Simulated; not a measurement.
# Angle-resolved view of the (100) face of CsCl-type AlCo (slab Al3Co4), part 2 of 4

How far below the vacuum do the levels of the (100) face of CsCl-type AlCo (slab Al3Co4) lie, and where along the normal do they sit?

DFT, r2SCAN, plane-wave PAW, default files, scalar-relativistic (the session's first sound run).

So far. Step 2 (The crystal that the slab is cut from): At the Fermi level the DOS is 0.57 states/eV a cell, and on the broadened curves Co 3d holds 78 % of the total there.

### 3. Relaxing the atoms

System of this step: Al3Co4. The cell holds 7 atoms: 4 Co and 3 Al. Its edges and angles: a = 2.819 Å, b = 2.819 Å, c = 21.458 Å, α = 90.0°, β = 90.0°, γ = 90.0°. It derives from AlCo. How the cell was made: not stoichiometric; both faces alike. Regions: L1, 1 atom (1 Co); L2, 1 atom (1 Al); L3, 1 atom (1 Co); mid, 1 atom (1 Al); rest, 3 atoms (2 Co and 1 Al). Vacuum lies along c.

The cut or typed positions aren't at rest, and spectra shift with geometry, so the relaxation comes first. 3 atoms are held to stand for the bulk.

Input file input.yaml:

```yaml
crystal:
  lattice:
    - [2.81940321, 0.0, 0.0]
    - [0.0, 2.81940321, 0.0]
    - [0.0, 0.0, 21.45820963]
  atoms:
    - { symbol: Co, position: [0.5, 0.5, 0.697085632], spin: 2.0 }
    - { symbol: Al, position: [1.0, 1.0, 0.631390422] }
    - { symbol: Co, position: [0.5, 0.5, 0.565695211], spin: 2.0 }
    - { symbol: Al, position: [1.0, 1.0, 0.5] }
    - { symbol: Co, position: [0.5, 0.5, 0.434304789], spin: 2.0 }
    - { symbol: Al, position: [1.0, 1.0, 0.368609578] }
    - { symbol: Co, position: [0.5, 0.5, 0.302914368], spin: 2.0 }
magnetization:
  spin_polarized: true
kpoints:
  mp_grid: { grid: [10, 10, 1] }
scf:
  occupations: { method: fermi_dirac, width: 0.05 }
  n_extra_bands: 8
hamiltonian:
  xc: r2scan
  pseudopotentials: { kind: paw }
output:
  forces: true
  write_potential: true
  volumetric_format: []
relax:
  f_tol: 0.03
  max_steps: 45
  constraints: [{ sites: [2, 3, 4] }]
```

The run is started by

```sh
> dft run input.yaml --threads 4 --pin off --max-ram 8192MiB --backend cpu --events-out ev --progress --plain --runs-dir out
```

Numbers of over 12 decimals in the logs are rounded to 6 here.

The program printed:

```text
Warning: the band count 47 (scf.n_extra_bands) hosts the net moment |M| = 8.0000 μB (N_el = 77) but caps the reachable moment at 2·n_bands − N_el = 17.0000 μB, below the 51 bands that the automatic rule leaves for it — a moment growing past the seed, or the majority channel's smearing tail, pins there with fewer empty majority states than that count leaves; raise or omit scf.n_extra_bands unless the cap is intended
[...]
Crystal: 7 atoms, lattice volume = 170.572 Å³
Basis set: ecut = 500 eV, 4351 PW (Γ), exchange–correlation on 96×96×640 points (64 copies of the dense FFT grid, shifted against one another)
Bands: 47, of which v1, the nominal top of the filled ones, is band 39 counted from 1 (38 counted from 0)
Symmetry: 16 space group operations
[...]
k-points: 21 of 100
[...]
Starting moments: Σ|m| = 8 μB on 4 of 7 sites
[...]
SCF iter   1: F=—  HF=-22142.164385 eV  |F-HF|=—  |Δ(HF+E_count)|=         —  Δρ=3.28e-2 (↑2.17e-2 ↓3.28e-2)  dr2=1.68e1  dr2_τ=6.23e-2  dr2_m=6.41e-1  M=6.781 μB ∫|m|=7.788 μB  β_m=1.00  ethr=3.10e-3  ⟨swp⟩=11.9  Hψ=11547  notcnv=0
[...]
spin=Collinear: LDOS preconditioning applied to the charge; magnetization (m = ρ↑ − ρ↓) channel mixes plain (no charge-response kernel on spin).
SCF iter   2: F=—  HF=-22143.143542 eV  |F-HF|=—  |Δ(HF+E_count)|=   9.79e-1  Δρ=1.54e-2 (↑1.42e-2 ↓1.54e-2)  dr2=5.81e0  dr2_τ=2.11e-2  dr2_m=6.73e-2  M=6.130 μB ∫|m|=7.694 μB  β_m=1.00  ethr=3.10e-3  ⟨swp⟩=3.2  Hψ=3553  notcnv=0  defer=40  κ⁻¹=1.0e0(r=1)
[...]
SCF iter  18: F=-22147.649973 eV  HF=-22147.649969 eV  |F-HF|=4.67e-6  |Δ(HF+E_count)|=   3.06e-6  Δρ=3.19e-5 (↑2.94e-5 ↓3.19e-5)  dr2=4.45e-6  dr2_τ=1.75e-8  dr2_m=3.59e-8  M=3.342 μB ∫|m|=4.065 μB  ethr=2.51e-9  ⟨swp⟩=10.0  Hψ=16809  notcnv=0
SCF 1 converged in 18 iterations: F = -22147.649973 eV  dr2 = 4.45e-6
[...]
relax step   1: F+E_penalty+E_count = -22147.64997326 eV  Δ(F+E_penalty+E_count) = +0.000e0 eV  max|allowed force component| = 8.842e-1 eV/Å  Δτ_max = 0.0000 Å  (18 SCF iters, dr2 threshold 2.25e-5 eV, accepted)
[...]
Starting moments: Σ|m| = 8 μB on 4 of 7 sites; this step starts from the density that it was given
[...]
iter 1 solved again at ethr=4.48e-4 eV; its pass at ethr=3.10e-3 eV (dr2=3.45e-1 eV) is discarded
[...]
SCF iter   9: F=-22147.757129 eV  HF=-22147.757154 eV  |F-HF|=2.49e-5  |Δ(HF+E_count)|=   3.34e-5  Δρ=8.38e-5 (↑8.00e-5 ↓8.38e-5)  dr2=3.45e-5  dr2_τ=7.38e-8  dr2_m=8.84e-7  M=3.368 μB ∫|m|=4.112 μB  ethr=1.56e-9  ⟨swp⟩=9.6  Hψ=16758  notcnv=0
SCF 2 converged in 9 iterations: F = -22147.757129 eV  dr2 = 3.45e-5
relax step   2: F+E_penalty+E_count = -22147.75712924 eV  Δ(F+E_penalty+E_count) = -1.072e-1 eV  max|allowed force component| = 4.070e-1 eV/Å  Δτ_max = 0.0972 Å  (9 SCF iters, dr2 threshold 4.89e-5 eV, accepted)
SCF iter   1: F=—  HF=-22146.768581 eV  |F-HF|=—  |Δ(HF+E_count)|=         —  Δρ=1.49e-2 (↑5.30e-3 ↓1.49e-2)  dr2=2.52e-1  dr2_τ=6.77e-1  dr2_m=9.39e-2  M=3.381 μB ∫|m|=4.168 μB  β_m=1.00  ethr=3.05e-3  ⟨swp⟩=5.9  Hψ=5430  notcnv=0  defer=6
[...]
SCF iter  11: F=-22147.786688 eV  HF=-22147.786690 eV  |F-HF|=1.67e-6  |Δ(HF+E_count)|=   3.46e-6  Δρ=2.20e-5 (↑2.20e-5 ↓2.09e-5)  dr2=2.50e-6  dr2_τ=5.89e-9  dr2_m=6.09e-8  M=3.385 μB ∫|m|=4.157 μB  ethr=1.33e-10  ⟨swp⟩=8.7  Hψ=15221  notcnv=0
SCF 3 converged in 11 iterations: F = -22147.786688 eV  dr2 = 2.50e-6
relax step   3: F+E_penalty+E_count = -22147.78668823 eV  Δ(F+E_penalty+E_count) = -2.956e-2 eV  max|allowed force component| = 2.138e-2 eV/Å  Δτ_max = 0.0798 Å  (11 SCF iters, dr2 threshold 1.04e-5 eV, accepted)
[...]
SCF iter   6: F=-22147.786690 eV  HF=-22147.786690 eV  |F-HF|=4.90e-9  |Δ(HF+E_count)|=   4.78e-8  Δρ=7.39e-7 (↑7.06e-7 ↓7.39e-7)  dr2=5.97e-9  dr2_τ=2.19e-11  dr2_m=1.15e-11  M=3.385 μB ∫|m|=4.158 μB  ethr=1.56e-12  ⟨swp⟩=6.6  Hψ=13587  notcnv=0
SCF 4 converged in 6 iterations: F = -22147.786690 eV  dr2 = 5.97e-9
relax step   4: F+E_penalty+E_count = -22147.78669018 eV  Δ(F+E_penalty+E_count) = -1.956e-6 eV  max|allowed force component| = 2.143e-2 eV/Å  Δτ_max = 0.0000 Å  (6 SCF iters, accepted)
NSCF: frozen V_eff on 21 k-points
the band table was solved once a step of the walk had ended and its energy, with any forces and stress, was formed, with the checks that follow a solve (9760 applications of the Hamiltonian). They found nothing against the state; the energy, forces and stress were not computed again (output.eigenvalues in the input reference)
[...]
SCF iter   2: F=-22147.786690 eV  HF=-22147.786690 eV  |F-HF|=1.87e-9  |Δ(HF+E_count)|=   1.53e-9  Δρ=7.27e-7 (↑4.51e-7 ↓7.27e-7)  dr2=3.27e-9  dr2_τ=1.17e-11  dr2_m=6.96e-11  M=3.385 μB ∫|m|=4.158 μB  ethr=1.00e-12  ⟨swp⟩=6.6  Hψ=11752  notcnv=0
SCF 5 converged in 2 iterations: F = -22147.786690 eV  dr2 = 3.27e-9
[...]
WARN: The output density's exchange-correlation potential varies sharply where the density is thin. Do not read a vacuum level from v_tot or v_xc, or from such a field of the output density. On a cell that repeats whose density bears no net charge and no dipole along the vacuum's axis use v_es (v_loc + v_h of the components); under efield.dipole_correction with no amplitude use v_es + v_field, which holds any externa [...]
an SCF from ferrimagnetic starting moments (-2.00, 0.00, 2.00, 0.00, 2.00, 0.00, 2.00 Bohr magnetons, atom by atom) was not made, so that it is not known whether that order lies lower: the deck asks for what bars it, or types moments that do (magnetization.spin_polarized, in the input reference, names some of the keys), or the run goes by scf.lower_state_search: light, the default, which as a rule tries one only behi [...]
SCF converged after 2 iterations
Stability not checked: this state was not tested for a lower state beside it, because the mixer in use, unlike msr1, does not test its closes by its own steps (another_mixer; see scf.mixing.algorithm and scf.lower_state_search)
Magnetization: 3.3852 μB (40.1926 up, 36.8074 down)
Absolute magnetization: 4.2124 μB (∫|ρ↑−ρ↓|, with the PAW one-centre terms)
[...]
Per-site moments (μB) at R_I (Å): [(1.735745, 1.037675), (-0.040213, 1.019857), (0.056036, 1.007191), (-0.00915497, 1.007191), (0.056036, 1.007191), (-0.040213, 1.019857), (1.735745, 1.037675)]
Free energy (F): -22147.786690 eV
[...]
Internal energy: -22147.771972 eV  (E = F + TS)
E sigma→0 (E₀):  -22147.779331 eV
Entropy (-TS):   -0.014719 eV (-2.103 meV/atom)
Fermi energy:    4.776852 eV
[...]
--- Forces (eV/Å), atoms counted from 1 ---
  atom   1  Co    -0.00000000     0.00000000     0.02144522
  atom   2  Al     0.00000000     0.00000000    -0.02103883
  atom   3  Co     0.00000000     0.00000000     0.11771928
  atom   4  Al     0.00000000     0.00000000     0.00000000
  atom   5  Co     0.00000000     0.00000000    -0.11771928
  atom   6  Al     0.00000000     0.00000000     0.02103883
  atom   7  Co    -0.00000000     0.00000000    -0.02144522
  max |Σ_I F_I| component: 6.94e-18 eV/Å
--- Band table (eV; the first three rows and the last of 42) ---
  k-point 0 ↑: bands = [... 35 lower, 3.3103, 3.3103, 3.7398, 3.7398, 3.8129, 3.8717, 5.4212, 6.4910, ... 4 higher]
  k-point 1 ↑: bands = [... 35 lower, 3.3245, 3.3322, 3.6380, 3.7173, 3.7483, 3.7866, 5.5506, 6.7143, ... 4 higher]
  k-point 2 ↑: bands = [... 35 lower, 3.3563, 3.4888, 3.5578, 3.5929, 3.6548, 3.7889, 5.8891, 7.1888, ... 4 higher]
  k-point 20 ↓: bands = [... 35 lower, 5.1305, 5.2372, 5.3717, 5.3717, 5.8939, 7.2310, 7.2310, 7.6584, ... 4 higher]
--- Relaxed structure (4 steps of the walk, 4 accepted, 0 SCFs on fresh bases) ---
  F+E_penalty+E_count = -22147.78669018 eV   max|allowed force component| = 2.143e-2 eV/Å
  atoms:
    - { symbol: Co, position: [0.5, 0.5, 0.705333] }
    - { symbol: Al, position: [1.0, 1.0, 0.633839] }
    - { symbol: Co, position: [0.5, 0.5, 0.565695211] }
    - { symbol: Al, position: [1.0, 1.0, 0.5] }
    - { symbol: Co, position: [0.5, 0.5, 0.434304789] }
    - { symbol: Al, position: [1.0, 1.0, 0.366161] }
    - { symbol: Co, position: [0.5, 0.5, 0.294667] }
```

Wall time 59 s (4 threads of AMD EPYC 7B13 (Zen 3), shared host); peak memory 1.3 GiB; 3.7 min of CPU time.

The steps of the relaxation:

```tsv
step	energy less that of the first step (eV)	largest force component (eV/Å)
1	0.0000	0.8842
2	-0.1072	0.4070
3	-0.1367	0.0214
4	-0.1367	0.0214
```

The run keeps the 16 symmetry operations that it works with, so distortions that break them were not tested.

The atoms that moved most (Å):

```tsv
atom	dx	dy	dz	length
Co1	0.000	0.000	0.177	0.177
Co7	0.000	0.000	-0.177	0.177
Al6	0.000	0.000	-0.053	0.053
Al2	0.000	0.000	0.053	0.053
```

The relaxed structure:

```cif
data_structure
_symmetry_space_group_name_H-M 'P 1'
_symmetry_Int_Tables_number 1
_cell_length_a 2.8194
_cell_length_b 2.8194
_cell_length_c 21.4582
_cell_angle_alpha 90.000
_cell_angle_beta 90.000
_cell_angle_gamma 90.000
_cell_volume 170.57
loop_
_atom_site_label
_atom_site_type_symbol
_atom_site_fract_x
_atom_site_fract_y
_atom_site_fract_z
_atom_site_occupancy
Co1 Co 0.50000 0.50000 0.70533 1
Al2 Al 0.00000 0.00000 0.63384 1
Co3 Co 0.50000 0.50000 0.56570 1
Al4 Al 0.00000 0.00000 0.50000 1
Co5 Co 0.50000 0.50000 0.43430 1
Al6 Al 0.00000 0.00000 0.36616 1
Co7 Co 0.50000 0.50000 0.29467 1
```

This step gave:

```yaml
free_energy: -22147.7867 eV
energy_at_zero_smearing: -22147.7793 eV
smearing_term_ts: 0.01472 eV
fermi_energy: 4.777 eV
magnetization: 3.385 μB
absolute_magnetization: 4.212 μB
site_moments: 1.736, -0.04021, 0.05604, -0.009155, 0.05604, -0.04021, 1.736 μB
symmetry_operations: 16
work_function_upper_face: 4.374 eV
work_function_lower_face: 4.374 eV
```

The relaxation ends 20 meV an atom lower, with a largest force component of 0.021 eV/Å on the free atoms.

### 4. Bands by layer

The main run: bands along the zone's path, each state's share in the top and middle regions, the DOS and the planar potential.

Input file input.yaml:

```yaml
crystal:
  lattice:
    - [2.81940321, 0.0, 0.0]
    - [0.0, 2.81940321, 0.0]
    - [0.0, 0.0, 21.45820963]
  atoms:
    - { symbol: Co, position: [0.5, 0.5, 0.7053334075], spin: 2.0 }
    - { symbol: Al, position: [1.0, 1.0, 0.6338388241] }
    - { symbol: Co, position: [0.5, 0.5, 0.565695211], spin: 2.0 }
    - { symbol: Al, position: [1.0, 1.0, 0.5] }
    - { symbol: Co, position: [0.5, 0.5, 0.434304789], spin: 2.0 }
    - { symbol: Al, position: [1.0, 1.0, 0.3661611759] }
    - { symbol: Co, position: [0.5, 0.5, 0.2946665925], spin: 2.0 }
magnetization:
  spin_polarized: true
kpoints:
  mp_grid: { grid: [14, 14, 1] }
scf:
  occupations: { method: fermi_dirac, width: 0.05 }
  n_extra_bands: 8
hamiltonian:
  xc: r2scan
  pseudopotentials: { kind: paw }
output:
  forces: true
  write_potential: true
  volumetric_format: []
  efg: { contact_densities: true }
  dos:
    projected: true
    de: 0.05
    e_range: [-30, 12]
    method: { smearing: { sigma: 0.15, scheme: gaussian } }
  eigenstates:
    kpoints:
      - [0.5, 0.5, 0.0]
      - [0.475, 0.475, 0.0]
      - [0.45, 0.45, 0.0]
      - [0.425, 0.425, 0.0]
      - [0.4, 0.4, 0.0]
      - [0.375, 0.375, 0.0]
      # [... 40 more points ...]
      - [0.5, 0.42857143, 0.0]
      - [0.5, 0.46428571, 0.0]
    e_range: [-8.0, 4.0]
    unfold:
      supercell_matrix: [[1, 0, 0], [0, 1, 0], [0, 0, 1]]
      layers:
        axis: 3
        edges: [0.108258, 0.400233, 0.400333, 0.599667, 0.599767, 0.891741]
```

The program printed:

```text
[...]
Crystal: 7 atoms, lattice volume = 170.572 Å³
Basis set: ecut = 500 eV, 4351 PW (Γ), exchange–correlation on 96×96×640 points (64 copies of the dense FFT grid, shifted against one another)
Bands: 47, of which v1, the nominal top of the filled ones, is band 39 counted from 1 (38 counted from 0)
Symmetry: 16 space group operations
[...]
k-points: 36 of 196
[...]
Starting moments: Σ|m| = 8 μB on 4 of 7 sites
[...]
SCF iter   1: F=—  HF=-22142.149879 eV  |F-HF|=—  |Δ(HF+E_count)|=         —  Δρ=3.37e-2 (↑2.24e-2 ↓3.37e-2)  dr2=1.74e1  dr2_τ=6.09e-2  dr2_m=7.91e-1  M=6.812 μB ∫|m|=7.850 μB  β_m=1.00  ethr=3.10e-3  ⟨swp⟩=11.2  Hψ=19332  notcnv=0
[...]
SCF iter  19: F=-22147.787195 eV  HF=-22147.787195 eV  |F-HF|=4.43e-8  |Δ(HF+E_count)|=   8.31e-8  Δρ=1.33e-6 (↑1.26e-6 ↓1.33e-6)  dr2=2.65e-9  dr2_τ=6.18e-11  dr2_m=1.09e-9  M=3.475 μB ∫|m|=4.189 μB  ethr=6.86e-12  ⟨swp⟩=14.9  Hψ=29178  notcnv=0
SCF 1 converged in 19 iterations: F = -22147.787195 eV  dr2 = 2.65e-9
[...]
Symmetry: 8 space group operations
SCF iter   1: F=-22131.655222 eV  HF=-22142.069687 eV  |F-HF|=1.04e1  |Δ(HF+E_count)|=         —  Δρ=2.88e-2 (↑2.74e-2 ↓2.88e-2)  dr2=1.68e1  dr2_τ=6.00e-2  dr2_m=7.59e-1  M=2.717 μB ∫|m|=7.867 μB  β_m=0.93  ethr=3.10e-3  ⟨swp⟩=12.1  Hψ=18511  notcnv=0  defer=1
[...]
SCF iter  22: F=-22147.774120 eV  HF=-22147.774114 eV  |F-HF|=5.87e-6  |Δ(HF+E_count)|=   1.22e-5  Δρ=3.91e-5 (↑3.32e-5 ↓3.91e-5)  dr2=6.84e-7  dr2_τ=6.10e-8  dr2_m=1.63e-6  M=0.000 μB ∫|m|=4.224 μB  β_m=0.51  ethr=2.16e-9  ⟨swp⟩=2.9  Hψ=6865  notcnv=0  defer=105  κ⁻¹=1.3e-4(r=8)
[...]
SCF converged after 19 iterations
Magnetization: 3.4748 μB (40.2374 up, 36.7626 down)
Absolute magnetization: 4.2350 μB (∫|ρ↑−ρ↓|, with the PAW one-centre terms)
[...]
Per-site moments (μB) at R_I (Å): [(1.757501, 1.037675), (-0.038882, 1.019857), (0.067828, 1.007191), (-0.00857178, 1.007191), (0.067828, 1.007191), (-0.038882, 1.019857), (1.757501, 1.037675)]
Free energy (F): -22147.787195 eV
[...]
Internal energy: -22147.773472 eV  (E = F + TS)
E sigma→0 (E₀):  -22147.780333 eV
Entropy (-TS):   -0.013723 eV (-1.960 meV/atom)
Fermi energy:    4.760465 eV
[...]
--- Forces (eV/Å), atoms counted from 1 ---
  atom   1  Co     0.00000000     0.00000000     0.03912989
  atom   2  Al     0.00000000     0.00000000    -0.06016364
  atom   3  Co     0.00000000     0.00000000     0.14386579
  atom   4  Al    -0.00000000    -0.00000000     0.00000000
  atom   5  Co     0.00000000     0.00000000    -0.14386579
  atom   6  Al     0.00000000     0.00000000     0.06016364
  atom   7  Co     0.00000000     0.00000000    -0.03912989
  max |Σ_I F_I| component: 4.04e-28 eV/Å
[...]
atom   1  Co V_zz =    +0.724363   η = 0.0000   by run symmetry: allowed
[...]
atom   2  Al V_zz =    -1.016098   η = 0.0000   by run symmetry: allowed
[...]
atom   3  Co V_zz =    -1.923526   η = 0.0000   by run symmetry: allowed
[...]
atom   4  Al V_zz =    +0.127461   η = 0.0000   by run symmetry: allowed
[...]
atom   5  Co V_zz =    -1.923526   η = 0.0000   by run symmetry: allowed
[...]
atom   6  Al V_zz =    -1.016098   η = 0.0000   by run symmetry: allowed
[...]
atom   7  Co V_zz =    +0.724363   η = 0.0000   by run symmetry: allowed
[...]
--- Band table (eV; the first three rows and the last of 72) ---
  k-point 0 ↑: bands = [... 35 lower, 3.3125, 3.3125, 3.7477, 3.7477, 3.8271, 3.8859, 5.4247, 6.4883, ... 4 higher]
  k-point 1 ↑: bands = [... 35 lower, 3.2969, 3.3200, 3.6916, 3.7535, 3.7771, 3.8402, 5.4908, 6.6048, ... 4 higher]
  k-point 2 ↑: bands = [... 35 lower, 3.3408, 3.4512, 3.5823, 3.6426, 3.7078, 3.7778, 5.6801, 6.9202, ... 4 higher]
  k-point 35 ↓: bands = [... 35 lower, 5.1429, 5.2469, 5.3823, 5.3823, 5.9042, 7.2344, 7.2344, 7.6834, ... 4 higher]
```

Wall time 98 s (4 threads); peak memory 1.4 GiB; 6.3 min of CPU time.

Numbers from this step:

* free energy: -22147.7872 eV
* energy at zero smearing: -22147.7803 eV
* smearing term TS: 0.01372 eV
* Fermi energy: 4.760 eV
* magnetization: 3.475 μB
* absolute magnetization: 4.235 μB
* site moments: 1.758, -0.03888, 0.06783, -0.008572, 0.06783, -0.03888, 1.758 μB
* share of occupied states in no projected shell: 0.016 of the occupied states in the window
* DOS at the Fermi level: 1.679 states/eV/cell
* work function, upper face: 4.384 eV
* work function, lower face: 4.384 eV

A(k,E), total, spin up over k along the path and E. Zero: Fermi level.

Ten even steps from '0' (0.0 eV⁻¹) to '9' (10.9 eV⁻¹), each cell a mean:
```
443102101000000011310001000144
420010200100000100012211111114
000011010011111000000100000110
011111001000000012000000001110
011200000111111100200000012100
322100100000000000032122354343
231010010000000000001111322222
013201111000000001221013211110
753431014776667875445664323357
135799887668888678889975457631
444568998766666555754456785444
000001134665556664334433210000
444557986544344455455666554544
653565332222222235332323332246
567532011111111112321011135765
321000100011111000110100012223
221100010000000001010001223112
011110001000000010002332221110
000101000110001100011122110000
000110100001110000101332100000
000000010000000001001000000000
000000001000000010010000000000
```
Columns: k along the path (Å⁻¹) from 0 to 3.80; rows upwards: E (eV) from -7.7 to 3.07.

A(k,E), total, spin dn over k along the path and E. Zero: Fermi level.

Values in eV⁻¹, 12 rows by 16 columns, each cell a mean:
```
2.9 0.9 1.8 1.8 0.6 1.1 1.0 1.1 1.0 0.2 0.7 1.1 1.2 1.2 1.7 2.9
1.0 3.4 2.3 2.1 3.1 2.9 2.5 2.5 3.6 3.3 2.3 2.2 2.6 4.1 3.5 1.0
3.5 1.8 2.5 2.3 2.2 2.4 3.2 2.8 1.8 3.2 4.0 3.7 3.9 2.2 2.1 3.6
4.8 4.2 1.4 0.3 0.2 0.4 0.6 0.5 0.4 0.6 0.9 1.2 0.8 2.3 4.1 4.4
3.4 5.0 8.1 7.9 8.2 8.4 8.2 8.1 7.7 6.6 6.5 7.3 8.4 7.5 5.2 3.5
4.5 4.7 4.6 5.4 5.7 4.7 4.5 4.6 6.0 6.8 7.1 6.1 4.6 4.5 4.7 4.6
2.5 1.5 2.5 4.4 3.2 3.9 4.1 4.1 3.2 1.7 1.2 2.3 2.8 1.5 1.3 2.4
4.4 4.1 3.0 1.0 1.1 1.1 0.5 0.9 1.2 2.5 1.9 0.3 0.8 1.8 3.5 4.4
1.5 1.4 0.1 0.8 0.3 0.2 0.7 0.4 0.1 1.0 1.4 0.9 0.6 1.9 2.9 1.5
1.0 1.3 1.0 0.1 0.8 0.3 0.1 0.1 0.9 0.2 1.0 2.3 2.9 2.7 1.3 0.9
0.0 0.6 1.0 0.7 0.1 0.7 1.0 0.9 0.2 0.3 1.2 2.8 2.3 0.9 0.1 0.0
0.0 0.1 1.0 0.7 0.6 0.0 0.0 0.0 0.3 0.9 1.0 0.3 0.1 0.0 0.0 0.0
```
Columns: k along the path (Å⁻¹) from 0 to 3.80; rows upwards: E (eV) from -7.7 to 3.07.

[end of part 2 of 4]

[Logs are printed without paths, hosts, clocks, repeated set-up lines and the standing remarks that a program may print on its own settings, such as how far it seeks lower states.]

[Hosts, paths, dates, database ids (printed as entryN), source tags and the programs' standing remarks are cut or masked in the printed files.]

[Maps of the electrostatic potential energy from the program leave out the sawtooth potential of an applied field or a dipole correction, so their vacuum need not be flat; work functions include it.]
